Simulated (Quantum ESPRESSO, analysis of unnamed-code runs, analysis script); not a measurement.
**How much does a low cutoff cost V_O in Li2O (Fm-3m)? (Quantum ESPRESSO)**

Aim: the levels and formation energies of V_O in Li2O (Fm-3m), first at a low plane-wave cutoff, which gives cheap structures, then at a higher one. The model is a cell of 81 host atoms with 1 O taken out.

Calculated with Quantum ESPRESSO 7.5; two cutoffs on one cell.

**1. Starting point**

The cell holds 80 atoms: 54 Li and 26 O. Its edges and angles: a = 9.651 Å, b = 9.651 Å, c = 9.651 Å, α = 60.0°, β = 60.0°, γ = 60.0°. It derives from Li2O (space group Fm-3m). Nearest the centre at fractional (0.667, 0.333, 0.667): Li31 at 1.97 Å, Li44 at 1.97 Å, Li68 at 1.97 Å, Li58 at 1.97 Å, Li34 at 1.97 Å, Li62 at 1.97 Å, Li40 at 1.97 Å, Li71 at 1.97 Å.

Coordinates:

```xyz
80
Lattice="0.0000 6.8245 6.8245 6.8245 0.0000 6.8245 6.8245 6.8245 0.0000" Properties=species:S:1:pos:R:3 pbc="T T T"
Li    3.4122    3.4122    3.4122
Li    1.1374    1.1374    1.1374
O     0.0000    0.0000    0.0000
Li    5.6871    5.6871    3.4122
Li    3.4122    3.4122    1.1374
O     2.2748    2.2748    0.0000
Li    7.9619    7.9619    3.4122
Li    5.6871    5.6871    1.1374
O     4.5497    4.5497    0.0000
Li    5.6871    3.4122    5.6871
Li    3.4122    1.1374    3.4122
O     2.2748    0.0000    2.2748
Li    7.9619    5.6871    5.6871
Li    5.6871    3.4122    3.4122
O     4.5497    2.2748    2.2748
Li   10.2367    7.9619    5.6871
Li    7.9619    5.6871    3.4122
O     6.8245    4.5497    2.2748
Li    7.9619    3.4122    7.9619
Li    5.6871    1.1374    5.6871
O     4.5497    0.0000    4.5497
Li   10.2367    5.6871    7.9619
Li    7.9619    3.4122    5.6871
O     6.8245    2.2748    4.5497
Li   12.5115    7.9619    7.9619
Li   10.2367    5.6871    5.6871
O     9.0993    4.5497    4.5497
Li    3.4122    5.6871    5.6871
Li    1.1374    3.4122    3.4122
O     0.0000    2.2748    2.2748
Li    5.6871    7.9619    5.6871
Li    3.4122    5.6871    3.4122
O     2.2748    4.5497    2.2748
Li    7.9619   10.2367    5.6871
Li    5.6871    7.9619    3.4122
O     4.5497    6.8245    2.2748
Li    5.6871    5.6871    7.9619
Li    3.4122    3.4122    5.6871
O     2.2748    2.2748    4.5497
Li    7.9619    7.9619    7.9619
Li    5.6871    5.6871    5.6871
O     4.5497    4.5497    4.5497
Li   10.2367   10.2367    7.9619
Li    7.9619    7.9619    5.6871
O     6.8245    6.8245    4.5497
Li    7.9619    5.6871   10.2367
Li    5.6871    3.4122    7.9619
O     4.5497    2.2748    6.8245
Li   10.2367    7.9619   10.2367
Li    7.9619    5.6871    7.9619
O     6.8245    4.5497    6.8245
Li   12.5115   10.2367   10.2367
Li   10.2367    7.9619    7.9619
O     9.0993    6.8245    6.8245
Li    3.4122    7.9619    7.9619
Li    1.1374    5.6871    5.6871
O     0.0000    4.5497    4.5497
Li    5.6871   10.2367    7.9619
Li    3.4122    7.9619    5.6871
O     2.2748    6.8245    4.5497
Li    7.9619   12.5115    7.9619
Li    5.6871   10.2367    5.6871
O     4.5497    9.0993    4.5497
Li    5.6871    7.9619   10.2367
Li    3.4122    5.6871    7.9619
O     2.2748    4.5497    6.8245
Li    7.9619   10.2367   10.2367
Li    5.6871    7.9619    7.9619
O     4.5497    6.8245    6.8245
Li   10.2367   12.5115   10.2367
Li    7.9619   10.2367    7.9619
Li    7.9619    7.9619   12.5115
Li    5.6871    5.6871   10.2367
O     4.5497    4.5497    9.0993
Li   10.2367   10.2367   12.5115
Li    7.9619    7.9619   10.2367
O     6.8245    6.8245    9.0993
Li   12.5115   12.5115   12.5115
Li   10.2367   10.2367   10.2367
O     9.0993    9.0993    9.0993
```

Screening for the image-charge correction: ε∞ = 2.94, ε0 = 7.43, from a response run on this crystal (DFPT, PBEsol, ph.x of Quantum ESPRESSO) at that run's own cell.

The relaxed host is scaled by −0.7 % along all axes; the dielectric constants are those of the unstrained host.

The cell's shortest repeat is 9.7 Å.

**2. The charge states at 27 Ry**

Each charge needs its own total energy at its own relaxed structure. The first state starts from small random displacements of the atoms near the defect, and the others from the structure of a charge already relaxed. A uniform background keeps charged cells neutral.

Method: Quantum ESPRESSO plane-wave DFT, PBEsol, GBRV 1.5 PBEsol potentials. One state in full; the table below says how the others differ.

The input, pw.in:

```
&CONTROL
  calculation = 'relax'
  prefix = 'pwscf'
  outdir = './tmp'
  pseudo_dir = './pseudo'
  tprnfor = .true.
  disk_io = 'low'
  nstep = 70
  forc_conv_thr = 0.0019
  etot_conv_thr = 0.0001
/
&SYSTEM
  ibrav = 0
  nat = 80
  ntyp = 2
  ecutwfc = 27
  ecutrho = 216
  nbnd = 162
  occupations = 'fixed'
  tot_charge = 2
  nosym = .true.
/
&ELECTRONS
  conv_thr = 8d-08
  electron_maxstep = 100
  mixing_beta = 0.5
/
&IONS
  ion_dynamics = 'bfgs'
/
ATOMIC_SPECIES
Li     6.9400 li_pbesol_v1.4.uspp.F.UPF
O     15.9990 o_pbesol_v1.2.uspp.F.UPF
CELL_PARAMETERS angstrom
   0.0000000000    6.8244778215    6.8244778215
   6.8244778215    0.0000000000    6.8244778215
   6.8244778215    6.8244778215    0.0000000000
ATOMIC_POSITIONS crystal
Li     0.2500000000    0.2500000000    0.2500000000
Li     0.0833333333    0.0833333333    0.0833333333
[... 28 atom lines left out ...]
Li     0.5894087017    0.2487468979    0.5795859545
[... 2 atom lines left out ...]
Li     0.5809893440    0.2558844550    0.9168056290
[... 5 atom lines left out ...]
Li     0.5881340007    0.5809101514    0.5788329324
[... 3 atom lines left out ...]
Li     0.4142172910    0.4124068863    0.7552290165
O      0.3384740312    0.3325225779    0.6674360010
[... 11 atom lines left out ...]
O      0.6685730290    0.0044210886   -0.0054528342
Li     0.9192218111    0.2501758981    0.5866255797
[... 3 atom lines left out ...]
Li     0.7524091355    0.0865243422    0.7438824501
[... 5 atom lines left out ...]
Li     0.7516652748    0.4157942076    0.4212617512
O      0.6658546193    0.3381390634    0.3346492992
[... 1 atom line left out ...]
Li     0.7514636055    0.4208789220    0.7501357595
[... 5 atom lines left out ...]
O      0.6690980920    0.6642952160    0.3378936178
[... 2 atom lines left out ...]
O      0.6665813283    0.6653344445    0.6724198378
K_POINTS crystal
1
0.25 0.25 0.25 1.0
```

The input, pp_potential.in:

```
&INPUTPP
  prefix = 'pwscf'
  outdir = './tmp'
  filplot = 'potential.dat'
  plot_num = 11
/
&PLOT
  nfile = 1
  filepp(1) = 'potential.dat'
  iflag = 3
  output_format = 6
  fileout = 'potential.cube'
/
```

Command:

```sh
> OMP_NUM_THREADS=1 mpirun -n 4 pw.x -in pw.in > pw.out
> OMP_NUM_THREADS=1 mpirun -n 4 pp.x -in pp_potential.in > pp_potential.out
```

The log of the run:

```text
[shortened: banners, details of potentials and solvers, and blank lines are left out]
     one sub-group per band group will be used
     scalapack distributed-memory algorithm (size of sub-group:  2*  2 procs)
     bravais-lattice index     =            0
     lattice parameter (alat)  =      18.2383  a.u.
     unit-cell volume          =    4289.7786 (a.u.)^3
     number of atoms/cell      =           80
     number of atomic types    =            2
     number of electrons       =       316.00
     number of Kohn-Sham states=          162
     kinetic-energy cutoff     =      27.0000  Ry
     charge density cutoff     =     216.0000  Ry
     scf convergence threshold =      8.0E-08
     mixing beta               =       0.5000
     number of iterations used =            8  plain     mixing
     energy convergence thresh.=      1.0E-04
     force convergence thresh. =      1.9E-03
     Exchange-correlation= SLA  PW   PSX  PSC
                           (   1   4  10   8   0   0   0)
[...]
total energy              =   -1620.59837488 Ry
     estimated scf accuracy    <          1.3E-09 Ry
     iteration #  6     ecut=    27.00 Ry     beta= 0.50
[...]
k = 0.1768 0.1768 0.1768 ( 10153 PWs)   bands (ev):
   -39.4771 -39.4580 -39.4527 -39.4479 -39.4363 -39.4304 -39.4261 -39.4110
[...]
highest occupied, lowest unoccupied level (ev):     2.8924    5.5122
!    total energy              =   -1620.59837488 Ry
     estimated scf accuracy    <          1.3E-10 Ry
[...]
convergence has been achieved in   6 iterations
     Forces acting on atoms (cartesian axes, Ry/au):
     atom    1 type  1   force =     0.00015287   -0.00045109    0.00009456
[...]
Total force =     0.004678     Total SCF correction =     0.000019
[...]
bfgs converged in  13 scf cycles and  12 bfgs steps
[...]
End of BFGS Geometry Optimization
     Final energy             =   -1620.5983748761 Ry
[...]
ATOMIC_POSITIONS (crystal)
Li               0.2510513304        0.2488091249        0.2507932854
[...]
JOB DONE.
```

Elapsed: 8.1 min, on 4 MPI ranks of Arm Neoverse V1, shared host; peak memory 0.98 GiB; 32 min of CPU time.

The runs, on 4 MPI ranks of Arm Neoverse V1, shared host:

```tsv
charge	moment held (μB)	k-points	occupations	outcome	force calls	largest force component (eV/Å)	time
+2	no spin	one point at (¼, ¼, ¼)	fixed	converged	13	0.030	8.1 min
0	no spin	one point at (¼, ¼, ¼)	fixed	converged	13	0.021	6.9 min
+1	1	one point at (¼, ¼, ¼)	fixed	converged	9	0.026	11 min
```

**3. The charge states at 40 Ry**

Each charge needs its own total energy at its own relaxed structure. These runs start from structures relaxed at a lower cutoff in the same cell. A uniform background keeps charged cells neutral.

Method: Quantum ESPRESSO plane-wave DFT, PBEsol, GBRV 1.5 PBEsol potentials. One state in full; the table below says how the others differ.

The input, pw.in:

```
&CONTROL
  calculation = 'relax'
  prefix = 'pwscf'
  outdir = './tmp'
  pseudo_dir = './pseudo'
  tprnfor = .true.
  disk_io = 'low'
  nstep = 70
  forc_conv_thr = 0.00097
  etot_conv_thr = 0.0001
/
&SYSTEM
  ibrav = 0
  nat = 80
  ntyp = 2
  ecutwfc = 40
  ecutrho = 324
  nbnd = 162
  occupations = 'fixed'
  tot_charge = 2
  nosym = .true.
/
&ELECTRONS
  conv_thr = 8d-08
  electron_maxstep = 100
  mixing_beta = 0.5
/
&IONS
  ion_dynamics = 'bfgs'
/
ATOMIC_SPECIES
Li     6.9400 li_pbesol_v1.4.uspp.F.UPF
O     15.9990 o_pbesol_v1.2.uspp.F.UPF
CELL_PARAMETERS angstrom
   0.0000000000    6.8244778215    6.8244778215
   6.8244778215    0.0000000000    6.8244778215
   6.8244778215    6.8244778215    0.0000000000
ATOMIC_POSITIONS crystal
Li     0.2510513304    0.2488091249    0.2507932854
Li     0.0847656539    0.0797756181    0.0847215831
[... 28 atom lines left out ...]
Li     0.5705388579    0.2366331346    0.5700878682
[... 2 atom lines left out ...]
Li     0.5703961304    0.2377691782    0.9553252731
[... 5 atom lines left out ...]
Li     0.5708423430    0.6216673560    0.5703922633
[... 3 atom lines left out ...]
Li     0.3776935394    0.4293573241    0.7635191827
O      0.3358661816    0.3329886413    0.6667212931
[... 8 atom lines left out ...]
O      0.3358681270    0.6641708973    0.6667840584
[... 2 atom lines left out ...]
O      0.6670649675    0.0027003105   -0.0026159245
Li     0.9570824043    0.2365891060    0.5702486612
[... 3 atom lines left out ...]
Li     0.7636624918    0.0449396603    0.7623658018
[... 5 atom lines left out ...]
Li     0.7638444495    0.4295177456    0.3779550120
O      0.6670290277    0.3332319793    0.3356700028
[... 1 atom line left out ...]
Li     0.7639413657    0.4303770380    0.7635747649
[... 8 atom lines left out ...]
O      0.6671898097    0.6645121906    0.6668556237
K_POINTS crystal
1
0.25 0.25 0.25 1.0
```

pp_potential.in is that of step 2.

The log of the run:

```text
[shortened: banners, details of potentials and solvers, and blank lines are left out]
[banner, memory and clock lines left out]
     one sub-group per band group will be used
     bravais-lattice index     =            0
     lattice parameter (alat)  =      18.2383  a.u.
     unit-cell volume          =    4289.7786 (a.u.)^3
     number of atoms/cell      =           80
     number of atomic types    =            2
     number of electrons       =       316.00
     number of Kohn-Sham states=          162
     kinetic-energy cutoff     =      40.0000  Ry
     charge density cutoff     =     324.0000  Ry
     scf convergence threshold =      8.0E-08
     mixing beta               =       0.5000
     number of iterations used =            8  plain     mixing
     energy convergence thresh.=      1.0E-04
     force convergence thresh. =      9.7E-04
     Exchange-correlation= SLA  PW   PSX  PSC
                           (   1   4  10   8   0   0   0)
     nstep                     =           70
[...]
iteration #  2     ecut=    40.00 Ry     beta= 0.50
[...]
total energy              =   -1621.48027440 Ry
     estimated scf accuracy    <       0.00000147 Ry
     iteration # 11     ecut=    40.00 Ry     beta= 0.50
[...]
k = 0.1768 0.1768 0.1768 ( 18360 PWs)   bands (ev):
   -39.4741 -39.4545 -39.4490 -39.4440 -39.4318 -39.4257 -39.4217 -39.4049
[...]
highest occupied, lowest unoccupied level (ev):     2.8650    5.5088
!    total energy              =   -1621.48027467 Ry
     estimated scf accuracy    <       0.00000002 Ry
[...]
convergence has been achieved in  11 iterations
     Forces acting on atoms (cartesian axes, Ry/au):
     atom    1 type  1   force =     0.00018359   -0.00040011    0.00012248
[...]
Total force =     0.004881     Total SCF correction =     0.000161
[...]
bfgs converged in   1 scf cycles and   0 bfgs steps
[...]
End of BFGS Geometry Optimization
     Final energy             =   -1621.4802746697 Ry
[...]
ATOMIC_POSITIONS (crystal)
Li               0.2510513304        0.2488091249        0.2507932854
```

It took 81 s on 4 MPI ranks; peak memory 1.7 GiB.

The runs, on 4 MPI ranks of Arm Neoverse V1, shared host:

```tsv
charge	moment held (μB)	k-points	occupations	outcome	force calls	largest force component (eV/Å)	time
+2	no spin	one point at (¼, ¼, ¼)	fixed	converged	1	0.020	81 s
0	no spin	one point at (¼, ¼, ¼)	fixed	converged	2	0.021	1.9 min
+1	1	one point at (¼, ¼, ¼)	fixed	converged	2	0.023	4.9 min
```

**4. Corrections**

A charged cell interacts with its periodic copies and the background. The energy of a point charge, screened by the host's static dielectric constant, removes the leading part. The potential at far atoms (Gaussian weight of 0.7 Å), less the host's and less the model's, gives a shift, which enters times the charge. Each cutoff has its own host run, band edges and elemental references.

The cutoff of 27 Ry, by state, in eV:

```tsv
charge	moment (μB)	energy over the host, electrons at the valence top	point-charge term	shift at far sites	its spread	correction
+2	0	438.251	1.303	-0.207	0.073	0.889
0	0	442.742	0.000	-0.143	0.022	0.000
+1	1	440.102	0.326	-0.152	0.039	0.173
```

The cutoff of 40 Ry, by state, in eV:

```tsv
charge	moment (μB)	energy over the host, electrons at the valence top	point-charge term	shift at far sites	its spread	correction
+2	0	438.509	1.303	-0.207	0.073	0.889
0	0	443.118	0.000	-0.144	0.021	0.000
+1	1	440.421	0.326	-0.154	0.039	0.171
```

**5. Side by side**

Gap and levels in eV, each from its own valence top; in brackets without the correction:

```tsv
cutoff	gap	(+2/+1)	(+1/0)
27 Ry	4.878	1.135 (1.850)	2.467 (2.640)
40 Ry	4.930	1.194 (1.912)	2.527 (2.698)
```

Formation energies in eV, Fermi level at the valence top, the exchanged atoms taken from or given to their elements:

```tsv
charge	27 Ry	40 Ry	difference
+2	3.083	2.948	-0.135
+1	4.218	4.142	-0.076
0	6.685	6.669	-0.016
```

**6. What came out**

- difference in the gap: 0.052 eV
- largest difference in a level: 0.060 eV
- largest difference in a formation energy: 0.135 eV

The corrected levels differ by at most 0.060 eV, at (+1/0), the gaps by 0.052 eV and the formation energies by 0.135 eV. The cutoff of 27 Ry gives (+2/+1) at 1.13 and (+1/0) at 2.47 eV above the valence top, in a gap of 4.88 eV (charges 0 to +2 were run). The cutoff of 40 Ry gives (+2/+1) at 1.19 and (+1/0) at 2.53 eV above the valence top, in a gap of 4.93 eV (charges 0 to +2 were run). From the first structures the second relaxations gained under 0.001 eV. The remarks that follow take the numbers of the cutoff of 40 Ry. The cell is strained by -0.70 % along each axis, and the dielectric constants are those of the unstrained crystal. The potential shift scatters over the far sites; times the charge that is up to 0.15 eV, a measure of how far the corrections hold. Under Li-rich conditions the lowest formation energy of the charges run is negative for Fermi levels from 0.00 to 1.49 eV. The elemental reference is the O2 molecule, taken at 0 K, with no correction of the binding and no zero-point energy. Core time for the states listed: 1.7 h with the cutoff of 27 Ry, the first from displaced ideal sites and the others chained to it, 32 min with the cutoff of 40 Ry from relaxed ones, on shared hosts. Two cutoffs alone don't show that the higher one is converged. What this leaves open: one k-point off the zone centre stands for the whole zone; PBEsol makes the gap too small and tends to spread out bound carriers.

[Logs are printed without paths, hosts, clocks, repeated set-up lines and the standing remarks that a program may print on its own settings, such as how far it seeks lower states.]

[Hosts, paths, dates, database ids (printed as entryN), source tags and the programs' standing remarks are cut or masked in the printed files.]

[Where a table of states has a column of steps, it counts the stored structures, which are thinned; the runs took as many ionic steps or more.]

[For some hosts the program warned that the k-mesh of the response run may be too coarse for force constants and the static dielectric constant; such warnings are not shown here.]
